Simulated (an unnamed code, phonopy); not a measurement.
# CaO (Lime): free energy at 0 K against volume, fitted and tested on a withheld row

System: CaO (Lime), 1 Ca and 1 O in the cell, space group Fm-3m. From the study “Quasi-harmonic thermodynamics of CaO (Lime, Fm-3m)”.

Method: DFT LDA, scalar-relativistic, plane waves, PAW (unnamed code).

Computed values, one withheld:

```csv
volume (Å³/atom),free energy at 0 K (meV/atom)
13.046,2.92
13.243,?
13.507,6.18
13.743,12.23
13.984,21.06
```

**Question.** What free energy at 0 K should the row at volume = 13.243 Å³/atom hold? Fit a suitable law to the other rows.

**Law.** Energy against volume follows the Birch–Murnaghan form, which is a polynomial in the Eulerian strain: second order (which fixes B′ at 4), a parabola in t = (V/13.507)^(−2/3) − 1. In symbols, E = c0 + c1 t + c2 t², with free energy at 0 K in meV/atom.

**Fit.** Least squares on 4 rows gives c0 = 6.1909, c1 = -398.075 and c2 = 11030.4.

```csv
volume (Å³/atom),t,computed,fit,computed − fit
13.046,0.023421,2.92,2.918,0.002
13.507,0,6.18,6.191,-0.011
13.743,-0.011481,12.23,12.215,0.015
13.984,-0.022872,21.06,21.066,-0.006
```

The slope vanishes at t = 0.01804, so the minimum lies at V = 13.507 × (1 + t)^(−3/2) = 13.15 Å³/atom. There B = V d²E/dV² = (4/9)(1 + t)² (d²E/dt²) / V = 124 GPa.

**Prediction.** At volume = 13.243 Å³/atom, t = 0.013246, so the law predicts 2.853 meV/atom. The computed value is 2.84 meV/atom, 0.013 below the prediction. The row lies between fitted rows, so this is an interpolation.

Measured cost of this study's runs, whether or not they are used above (unnamed code, CaO, 2 atoms), all on 4 threads of Arm Neoverse V1, shared host:

| run | level | k-mesh | cutoff | q-mesh | runs | wall time |
| --- | --- | --- | --- | --- | --- | --- |
| SCF | LDA | 6×6×6 | 420 eV | – | 1 | 0.84 s |
| cell relaxation | LDA | 8×8×8 | 420 eV | – | 2 | 0.92 to 2.1 s each |
| DFPT phonons and thermal expansion | LDA | 8×8×8 | 487.2 eV | 2×2×2 | 1 | 49 s |
| DFPT phonons and thermal expansion | LDA | 8×8×8 | 487.2 eV | 4×4×4 | 1 | 4 min |
| cell relaxation | PBE | 8×8×8 | 420 eV | – | 1 | 2.3 s |
| DFPT phonons and thermal expansion | PBE | 8×8×8 | 487.2 eV | 4×4×4 | 1 | 7.3 min |

[Logs are printed without paths, hosts, clocks, repeated set-up lines and the standing remarks that a program may print on its own settings, such as how far it seeks lower states.]

[Hosts, paths, dates, database ids (printed as entryN), source tags and the programs' standing remarks are cut or masked in the printed files.]

[A step with changed settings may run another functional than the one named; its input shows which.]
